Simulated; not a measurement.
# CuTe: the spin part of the Knight shift

Aim: the contact shift that conduction electrons give to the nuclei of CuTe, and how far it is converged.

Program: an electronic-structure code. Level of theory: DFT, PBE, plane-wave PAW, default files (PAW set soft_2), collinear spin, scalar-relativistic. Results are calculated unless marked as measured.

## (1) Starting point

It takes space group Pmmn (No. 59, orthorhombic). The conventional cell has a = 3.155 Å, b = 4.092 Å, c = 6.956 Å, α = 90.00°, β = 90.00°, γ = 90.00°. Nearest to Te lie 4 Cu at 2.60 to 2.76 Å and 2 Te at 3.15 Å. Nearest to Cu lie 4 Te at 2.60 to 2.76 Å and 4 Cu at 2.67 Å. Farther neighbours and most contacts between anions are not listed.

The cell is an entry of the Crystallography Open Database; it need not be the form that is stable at ambient conditions.

## (2) The crystal in a Zeeman field

A field acting on the spins alone polarises the electrons at the Fermi level, and through exchange the cores. The spin density that this leaves at a nucleus gives the contact field (2μ₀/3) μB ρ_s, and its ratio to B is the isotropic contact shift K; the spin-dipolar anisotropy is not included. The field, 400 T, is far above laboratory fields so that the moment stands clear of numerical noise; it splits the spins by 46 meV, against a smearing of 100 meV. The net moment comes from states near the Fermi level, so the mesh must be dense.

input.yaml reads:

```yaml
crystal:
  lattice:
    - [3.155, 0.0, 0.0]
    - [0.0, 4.092, 0.0]
    - [0.0, 0.0, 6.956]
  atoms:
    - { symbol: Te, position: [0.5, 0.5, 0.7787] }
    - { symbol: Te, position: [0.0, 0.0, 0.2213] }
    - { symbol: Cu, position: [0.5, 0.0, 0.5473] }
    - { symbol: Cu, position: [0.0, 0.5, 0.4527] }
kpoints:
  mp_grid: { grid: [14, 11, 7] }
scf:
  lower_state_search: "off"
  occupations: { method: fermi_dirac, width: 0.1 }
  convergence: { dr2_threshold: 1.0e-10 }
hamiltonian:
  xc: pbe
output:
  efg: { contact_densities: true, quadrupole_moments_barn: { Cu: -0.22 } }
  forces: false
  dos: { de: 0.02 }
  write_density: true
  write_potential: true
  elf: true
  volumetric_format: npy
magnetization:
  spin_polarized: true
  magnetic_field: 400
```

Command:

```bash
> dft run input.yaml --threads 4 --pin off --max-ram 8192MiB --backend cpu --events-out ev --progress --plain --runs-dir out
```

Numbers of over 12 decimals in the logs are rounded to 6 here.

The log of the run:

```text
[a pick of lines, long numbers rounded; other set-up, energy and force rows are left out]
Functional definition: PBE
Basis set: ecut = 420 eV, 1773 PW (Γ)
Symmetry: 8 space group operations
k-points: 192 of 1078
SCF iter   1: F=—  HF=-27211.203247 eV  |F-HF|=—  |Δ(HF+E_count)|=         —  Δρ=3.41e-2 (↑3.31e-2 ↓3.41e-2)  dr2=3.40e0  dr2_m=2.98e-4  M=0.041 μB ∫|m|=0.041 μB  β_m=1.00  ethr=3.10e-3  ⟨swp⟩=7.0  Hψ=64148  notcnv=0  defer=90
preconditioner: auto → Kerker (q_TF=auto, 2.617 Å⁻¹)  [metal: Δε(μ)=0.007 eV  Ē_g=8.370 eV  σ=0.100 eV  W_gap=0.02  n_scr=24 (ndim 8)  ℏωp=22.8 eV  f_vac=0.046  D(μ)=1.75/eV (n_scr^D=10)]
SCF iter   2: F=—  HF=-27210.863764 eV  |F-HF|=—  |Δ(HF+E_count)|=   3.39e-1  Δρ=1.08e-2 (↑1.08e-2 ↓1.08e-2)  dr2=1.54e0  dr2_m=1.23e-5  M=0.043 μB ∫|m|=0.043 μB  β_m=0.30  ethr=3.10e-3  ⟨swp⟩=2.0  Hψ=26408  notcnv=0  defer=375
SCF iter   3: F=—  HF=-27210.737043 eV  |F-HF|=—  |Δ(HF+E_count)|=   1.27e-1  Δρ=1.08e-2 (↑1.08e-2 ↓1.08e-2)  dr2=1.06e0  dr2_m=1.94e-6  M=0.045 μB ∫|m|=0.045 μB  β_m=0.30  ethr=2.21e-3  ⟨swp⟩=2.0  Hψ=17895  notcnv=0  defer=375
SCF iter   4: F=—  HF=-27209.144309 eV  |F-HF|=—  |Δ(HF+E_count)|=    1.59e0  Δρ=2.15e-2 (↑2.09e-2 ↓2.15e-2)  dr2=9.19e-2  dr2_m=3.56e-1  M=1.801 μB ∫|m|=1.801 μB  ethr=1.51e-3  ⟨swp⟩=3.4  Hψ=26987  notcnv=0  defer=412
SCF iter   5: F=—  HF=-27210.362821 eV  |F-HF|=—  |Δ(HF+E_count)|=         —  Δρ=2.14e-2 (↑1.23e-2 ↓2.14e-2)  dr2=1.19e-1  dr2_m=2.23e-1  M=0.339 μB ∫|m|=0.380 μB  β_m=0.30  ethr=1.31e-4  ⟨swp⟩=2.5  Hψ=26268  notcnv=0  defer=346
SCF iter   6: F=—  HF=-27210.422066 eV  |F-HF|=—  |Δ(HF+E_count)|=   5.92e-2  Δρ=1.53e-2 (↑9.77e-3 ↓1.53e-2)  dr2=6.64e-2  dr2_m=1.25e-1  M=0.275 μB ∫|m|=0.312 μB  β_m=0.30  ethr=1.31e-4  ⟨swp⟩=1.0  Hψ=15907  notcnv=0  defer=346
SCF iter   7: F=—  HF=-27210.453358 eV  |F-HF|=—  |Δ(HF+E_count)|=   3.13e-2  Δρ=1.09e-2 (↑7.94e-3 ↓1.09e-2)  dr2=3.25e-2  dr2_m=7.18e-2  M=0.224 μB ∫|m|=0.257 μB  β_m=0.30  ethr=9.49e-5  ⟨swp⟩=1.9  Hψ=25289  notcnv=0  defer=346
SCF iter   8: F=—  HF=-27210.460483 eV  |F-HF|=—  |Δ(HF+E_count)|=   7.12e-3  Δρ=7.95e-3 (↑7.95e-3 ↓6.34e-3)  dr2=9.44e-3  dr2_m=4.08e-2  M=0.185 μB ∫|m|=0.215 μB  β_m=0.30  ethr=4.65e-5  ⟨swp⟩=2.4  Hψ=23641  notcnv=0  defer=346
SCF iter   9: F=—  HF=-27210.477873 eV  |F-HF|=—  |Δ(HF+E_count)|=   1.74e-2  Δρ=7.42e-3 (↑7.42e-3 ↓3.64e-3)  dr2=1.42e-2  dr2_m=2.31e-2  M=0.156 μB ∫|m|=0.182 μB  β_m=0.30  ethr=1.35e-5  ⟨swp⟩=2.0  Hψ=26644  notcnv=0  defer=346
SCF iter  10: F=—  HF=-27210.483457 eV  |F-HF|=—  |Δ(HF+E_count)|=   5.58e-3  Δρ=5.17e-3 (↑5.17e-3 ↓3.16e-3)  dr2=4.29e-3  dr2_m=1.37e-2  M=0.132 μB ∫|m|=0.154 μB  β_m=0.65  ethr=1.35e-5  ⟨swp⟩=1.0  Hψ=17091  notcnv=0  defer=342
[...]
SCF iter  13: F=—  HF=-27210.490724 eV  |F-HF|=—  |Δ(HF+E_count)|=         —  Δρ=9.03e-4 (↑9.03e-4 ↓2.72e-4)  dr2=4.77e-4  dr2_m=2.24e-4  M=0.038 μB ∫|m|=0.038 μB  β_m=0.74  ethr=7.05e-7  ⟨swp⟩=6.4  Hψ=42168  notcnv=0  defer=160
SCF iter  14: F=—  HF=-27210.490941 eV  |F-HF|=—  |Δ(HF+E_count)|=   2.17e-4  Δρ=7.76e-4 (↑3.79e-4 ↓7.76e-4)  dr2=6.42e-4  dr2_m=4.57e-5  M=0.044 μB ∫|m|=0.044 μB  β_m=0.64  ethr=6.82e-7  ⟨swp⟩=2.0  Hψ=32647  notcnv=0  defer=162
SCF iter  15: F=—  HF=-27210.490834 eV  |F-HF|=—  |Δ(HF+E_count)|=   1.07e-4  Δρ=5.26e-4 (↑5.26e-4 ↓2.34e-4)  dr2=3.57e-4  dr2_m=2.51e-5  M=0.045 μB ∫|m|=0.045 μB  β_m=0.57  ethr=6.82e-7  ⟨swp⟩=2.0  Hψ=29083  notcnv=0  defer=162
SCF iter  16: F=—  HF=-27210.490787 eV  |F-HF|=—  |Δ(HF+E_count)|=   4.73e-5  Δρ=2.25e-4 (↑2.25e-4 ↓8.04e-5)  dr2=6.36e-5  dr2_m=6.28e-6  M=0.047 μB ∫|m|=0.047 μB  β_m=0.78  ethr=5.11e-7  ⟨swp⟩=1.6  Hψ=16860  notcnv=0  defer=162
SCF iter  17: F=—  HF=-27210.490781 eV  |F-HF|=—  |Δ(HF+E_count)|=   5.44e-6  Δρ=6.19e-5 (↑6.19e-5 ↓2.64e-5)  dr2=5.96e-6  dr2_m=3.55e-7  M=0.048 μB ∫|m|=0.048 μB  β_m=0.82  ethr=9.08e-8  ⟨swp⟩=2.0  Hψ=19395  notcnv=0  defer=162
SCF iter  18: F=—  HF=-27210.490781 eV  |F-HF|=—  |Δ(HF+E_count)|=   2.23e-7  Δρ=1.82e-5 (↑1.82e-5 ↓1.46e-5)  dr2=1.19e-6  dr2_m=3.28e-9  M=0.048 μB ∫|m|=0.048 μB  β_m=0.91  ethr=8.51e-9  ⟨swp⟩=1.8  Hψ=18141  notcnv=0  defer=162
SCF iter  19: F=—  HF=-27210.490781 eV  |F-HF|=—  |Δ(HF+E_count)|=   7.74e-8  Δρ=4.45e-6 (↑2.44e-6 ↓4.45e-6)  dr2=6.89e-8  dr2_m=1.27e-9  M=0.048 μB ∫|m|=0.049 μB  β_m=0.80  ethr=1.70e-9  ⟨swp⟩=2.0  Hψ=17534  notcnv=0  defer=162
SCF iter  20: F=—  HF=-27210.490781 eV  |F-HF|=—  |Δ(HF+E_count)|=   1.04e-8  Δρ=1.10e-6 (↑1.10e-6 ↓6.15e-7)  dr2=5.62e-10  dr2_m=5.44e-10  M=0.048 μB ∫|m|=0.049 μB  β_m=0.90  ethr=9.85e-11  ⟨swp⟩=2.0  Hψ=22181  notcnv=0  defer=162
SCF iter  21: F=-27210.490781 eV  HF=-27210.490781 eV  |F-HF|=3.64e-12  |Δ(HF+E_count)|=   1.16e-9  Δρ=1.75e-7 (↑1.14e-7 ↓1.75e-7)  dr2=4.66e-11  dr2_m=8.48e-12  M=0.048 μB ∫|m|=0.049 μB  β_m=0.95  ethr=1.00e-12  ⟨swp⟩=5.6  Hψ=60184  notcnv=0
SCF iter  22: F=-27210.490781 eV  HF=-27210.490781 eV  |F-HF|=1.09e-11  |Δ(HF+E_count)|=  2.55e-11  Δρ=2.57e-8 (↑2.57e-8 ↓2.43e-8)  dr2=1.75e-12  dr2_m=2.49e-13  M=0.048 μB ∫|m|=0.049 μB  ethr=1.00e-12  ⟨swp⟩=1.6  Hψ=35498  notcnv=0
SCF converged after 22 iterations
Magnetization: 0.0483 μB (35.0241 up, 34.9759 down)
Absolute magnetization: 0.0486 μB (∫|ρ↑−ρ↓|, with the PAW one-centre terms)
Per-site moments (μB) at R_I (Å): [(0.00806867, 1.073847), (0.00806867, 1.073847), (0.00761507, 1.073847), (0.00761507, 1.073847)]
Free energy (F): -27210.490781 eV
Fermi energy:    11.016712 eV
--- PAW observables at the nuclei: V_zz in 10²¹ V/m², potentials from the cell's mean, atoms counted from 1 ---
  atom   1  Te V_zz =   +29.345283   η = 0.2213   by run symmetry: allowed
            electrostatic potential = -8649.096559 V   contact ρ = 1468756.819046 e/Å³   contact ρ_s (e/Å³): all electrons +0.151341, valence +0.140561
  atom   2  Te V_zz =   +29.345283   η = 0.2213   by run symmetry: allowed
            electrostatic potential = -8649.096559 V   contact ρ = 1468756.819046 e/Å³   contact ρ_s (e/Å³): all electrons +0.151341, valence +0.140561
  atom   3  Cu V_zz =    -1.580555   η = 0.1916   by run symmetry: allowed   C_q = +8.4079 MHz
            electrostatic potential = -3757.740357 V   contact ρ = 147553.790330 e/Å³   contact ρ_s (e/Å³): all electrons -0.014742, valence +0.008405
  atom   4  Cu V_zz =    -1.580555   η = 0.1916   by run symmetry: allowed   C_q = +8.4079 MHz
            electrostatic potential = -3757.740357 V   contact ρ = 147553.790330 e/Å³   contact ρ_s (e/Å³): all electrons -0.014742, valence +0.008405
--- Band table (eV; the first three rows and the last of 384) ---
  k-point 0 ↑: bands = ["-101.4903", "-101.4853", "-58.9254", "-58.9121", "-58.9107", "-58.8874", "-58.8109", "-58.7905", "-26.1213", "-26.1212", "-26.0544", "-26.0531", "-26.0364", "-26.0358", "-25.9763", "-25.9735", "-25.9695", "-25.9688", "-2.0531", "-1.0439", "4.4521", "6.9084", "6.9484", "7.7797", "7.8278", "7.9839", "8.0811", "8.1946", "8.5549", "8.7366", "8.8004", "9.2287", "10.0872", "11.2931", "12.6297", "12.8771", "13.5428", "14.2694", "14.7607", "16.0815", "18.2320", "18.7121"]
  k-point 1 ↑: bands = ["-101.4903", "-101.4853", "-58.9254", "-58.9121", "-58.9107", "-58.8874", "-58.8109", "-58.7905", "-26.1213", "-26.1212", "-26.0544", "-26.0531", "-26.0364", "-26.0358", "-25.9763", "-25.9735", "-25.9695", "-25.9688", "-2.0149", "-1.1079", "4.5862", "6.8367", "6.9253", "7.7797", "7.8667", "7.9005", "8.1656", "8.1933", "8.5548", "8.7363", "8.8277", "9.2287", "9.8298", "11.1565", "12.9232", "12.9264", "13.6231", "14.1966", "14.9772", "15.8029", "18.3598", "19.0454"]
  k-point 2 ↑: bands = ["-101.4903", "-101.4853", "-58.9254", "-58.9121", "-58.9107", "-58.8874", "-58.8109", "-58.7905", "-26.1213", "-26.1212", "-26.0544", "-26.0531", "-26.0363", "-26.0359", "-25.9763", "-25.9736", "-25.9694", "-25.9689", "-1.9051", "-1.2738", "4.9476", "6.6003", "6.8792", "7.7797", "7.8002", "7.9460", "8.1903", "8.2811", "8.5548", "8.7359", "8.9036", "9.2287", "9.3778", "10.8653", "13.0486", "13.3464", "13.9331", "14.0134", "15.4239", "15.4850", "18.4818", "19.1860"]
  k-point 191 ↓: bands = ["-101.4319", "-101.4319", "-58.8543", "-58.8543", "-58.8526", "-58.8526", "-58.7484", "-58.7484", "-26.0254", "-26.0254", "-26.0068", "-26.0068", "-26.0016", "-26.0016", "-25.9256", "-25.9256", "-25.9163", "-25.9163", "0.8616", "0.8616", "5.5339", "5.5339", "7.1982", "7.1982", "7.6911", "7.6911", "8.0373", "8.0373", "8.2709", "8.2709", "8.9146", "8.9146", "9.2721", "9.2721", "9.6847", "9.6847", "14.3977", "14.3977", "14.7963", "14.7963", "16.7180", "16.7180"]
```

Wall time 52 s (4 threads of Arm Neoverse V1, shared host); peak memory 1.2 GiB.

The moment is 0.0483 μB a cell, a spin susceptibility of 16.8 × 10⁻⁶ emu per mole of atoms. With 7.769 T for 1 e/Å³:

```csv
site,nucleus,contact shift (ppm),from valence states,rest (mostly cores)
Te,125Te,2940,2730,209
Cu,63Cu,-286,163,-450
```

The split depends on the files: semicore shells that they treat as valence count in the first part.

Spin density in the ac plane at fractional y = 0.000, with atoms of Te and Cu within 0.2 Å of it.

Ten even steps from '_' (-0.01 × 1e-2 e/Å³) to '@' (3.12 × 1e-2 e/Å³), each cell a mean:
```
________________________________
________________________________
________________________________
________________________________
________________________________
________________________________
________________________________
________________________________
________________________________
____________..--++--..__________
____________..**@@**..__________
______________--==--____________
________________________________
________________________________
________________________________
________________________________
________________________________
________________________________
________________________________
________________________________
________________________________
________________________________
________________________________
________________________________
```
Columns run along a (3.2 Å), rows up along c (7.0 Å). Atoms in or near the plane, at fractional coordinates: Te at (0.00, 0.22), Cu at (0.50, 0.55).

## (3) Is the response linear?

The shift is a ratio that holds only while the moment grows in step with the field, so the field is doubled.

Edit input.yaml of step 2 so:

```diff
@@ -21,9 +21,4 @@
   forces: false
-  dos: { de: 0.02 }
-  write_density: true
-  write_potential: true
-  elf: true
-  volumetric_format: npy
 magnetization:
   spin_polarized: true
-  magnetic_field: 400
+  magnetic_field: 800
```

The log of the run:

```text
[a pick of lines, long numbers rounded; other set-up, energy and force rows are left out]
[...]
Basis set: ecut = 420 eV, 1773 PW (Γ)
[... 1 set-up line as in the run before ...]
k-points: 192 of 1078
[...]
SCF converged after 20 iterations
Magnetization: 0.0961 μB (35.0480 up, 34.9520 down)
Absolute magnetization: 0.0968 μB (∫|ρ↑−ρ↓|, with the PAW one-centre terms)
Per-site moments (μB) at R_I (Å): [(0.016072, 1.073847), (0.016072, 1.073847), (0.015146, 1.073847), (0.015146, 1.073847)]
Free energy (F): -27210.492453 eV
Fermi energy:    11.018805 eV
[...]
atom   1  Te V_zz =   +29.369099   η = 0.2253   by run symmetry: allowed
[...]
atom   2  Te V_zz =   +29.369099   η = 0.2253   by run symmetry: allowed
[...]
atom   3  Cu V_zz =    -1.584124   η = 0.1894   by run symmetry: allowed   C_q = +8.4269 MHz
[...]
atom   4  Cu V_zz =    -1.584124   η = 0.1894   by run symmetry: allowed   C_q = +8.4269 MHz
[...]
```

It took 39 s on 4 threads; peak memory 1.1 GiB; 2.5 min of CPU time.

The moment goes from 0.0483 to 0.0961 μB, a factor of 1.99, and the shift of Te from 2940 to 2920 ppm. The response is linear on all sites, to 3 % of the larger of shift and valence part or 3 ppm; the largest move is -21 ppm, on Te.

## (4) Other settings

Each row names what differs in the settings from the first run, the PAW files staying the same unless named (PBE, default files (PAW set soft_2), mesh 14×11×7, fermi dirac smearing of 0.1 eV, cutoff 420 eV, 400 T). Shifts in ppm; times on 4 threads of Arm Neoverse V1, shared host.

```csv
run,time,χ_s (10⁻⁶ emu/mol),Te,Cu
first run,52 s,16.8,2940,-286
"r2SCAN, cutoff 500 eV",2.1 min,18.7,4560,-622
LDA,42 s,16.0,2900,-105
2000 T,36 s,16.4,2800,-271
```

## (5) Results

* 125Te contact shift: 2940 ppm
* 63Cu contact shift: -286 ppm
* spin susceptibility: 16.8 × 10⁻⁶ emu per mole of atoms

**Reading.** The spin part of the Knight shift is 2940 ppm on Te and -286 ppm on Cu in the first run. For its size, with shifts under 60 ppm counted as 60, Cu moves most with the settings. No row of the table has a finer mesh on this cell, so the value may still hold a sampling error. Another functional changes the shift of Cu by -336 ppm (r2SCAN, with its higher cutoff) and +182 ppm (LDA). Over the rows of this table on the first cell the shift spans 2800 to 4560 ppm on Te and -622 to -105 ppm on Cu. 1 further run of this session (failed, refused or on trial settings) is not shown. The orbital shift is left out; on d- and f-block metals such as Cu it can be large. Spin-orbit coupling is missing.

[Logs are printed without paths, hosts, clocks, repeated set-up lines and the standing remarks that a program may print on its own settings, such as how far it seeks lower states.]

[Hosts, paths, dates, database ids (printed as entryN), source tags and the programs' standing remarks are cut or masked in the printed files.]
